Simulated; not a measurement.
# SiC (Moissanite 3C, F-43m): energy less the reference against strain, fitted and tested on a withheld row

System: SiC (Moissanite 3C, F-43m), 1 C and 1 Si in the cell. From the study “SiC (Moissanite 3C, F-43m): modes against uniaxial strain along [110]”.

Method: DFT LDA, scalar-relativistic, plane waves, PAW; PAW set soft_1. Settings shared by all rows: cutoff 420 eV. The PAW files were made for PBE; the program adapts parts of them to the functional of the run, but their partial waves stay those of PBE, an approximation that was not tested in this session. Only the zone centre was solved, so an instability at another wavevector cannot show here.

Stress is positive in compression; energies are extrapolated to zero smearing, and E0 is that at rest; the edges not held and the atoms are relaxed in each cell.

The table, with one value held back:

| strain (%) | energy less the reference (meV/atom) |
| --- | --- |
| -4 | 25.91 |
| -3 | 14.30 |
| -2 | 6.24 |
| -1 | 1.53 |
| 0 | 0.00 |
| 1 | 1.47 |
| 2 | 5.76 |
| 3 | 12.70 |
| 4 | ? |

Choose a law, fit it, and give the withheld energy less the reference (strain = 4 %).

**Law.** Counted from rest, the energy starts with the square of the strain, and a cubic term holds the first anharmonic part. In symbols, E = c2 x² + c3 x³, x in %, with energy less the reference in meV/atom.

**Fit.** Least squares on 7 rows gives c2 = 1.5002 and c3 = -0.029757.

```csv
strain (%),computed,fit,computed − fit
-4,25.91,25.908,0.002
-3,14.30,14.305,-0.005
-2,6.24,6.239,0.001
-1,1.53,1.530,0.000
1,1.47,1.470,0.000
2,5.76,5.763,-0.003
3,12.70,12.698,0.002
```

The cubic term is negative, so stretching costs less than compression of the same size.

**Prediction.** At strain = 4 % the law predicts 22.099 meV/atom. The computed value is 22.12 meV/atom, 0.021 above the prediction. The row lies beyond the fitted rows, so this is an extrapolation. The miss is 8.4 times the rms residual of the fit, 0.003.

Wall times in the study that this comes from, which may hold more runs than are used here (LDA, SiC, 2 atoms, cutoff 420 eV), all on 4 threads of Arm Neoverse V2, shared host:

| run | k-mesh | runs | wall time |
| --- | --- | --- | --- |
| cell relaxation | 10×10×10 | 1 | 1.7 s |
| cell relaxation | 12×12×12 | 9 | 1.7 to 9.9 s each |
| DFPT phonons | 12×12×12 | 9 | 7.3 to 9.1 s each |

[Logs are printed without paths, hosts, clocks, repeated set-up lines and the standing remarks that a program may print on its own settings, such as how far it seeks lower states.]

[Hosts, paths, dates, database ids (printed as entryN), source tags and the programs' standing remarks are cut or masked in the printed files.]
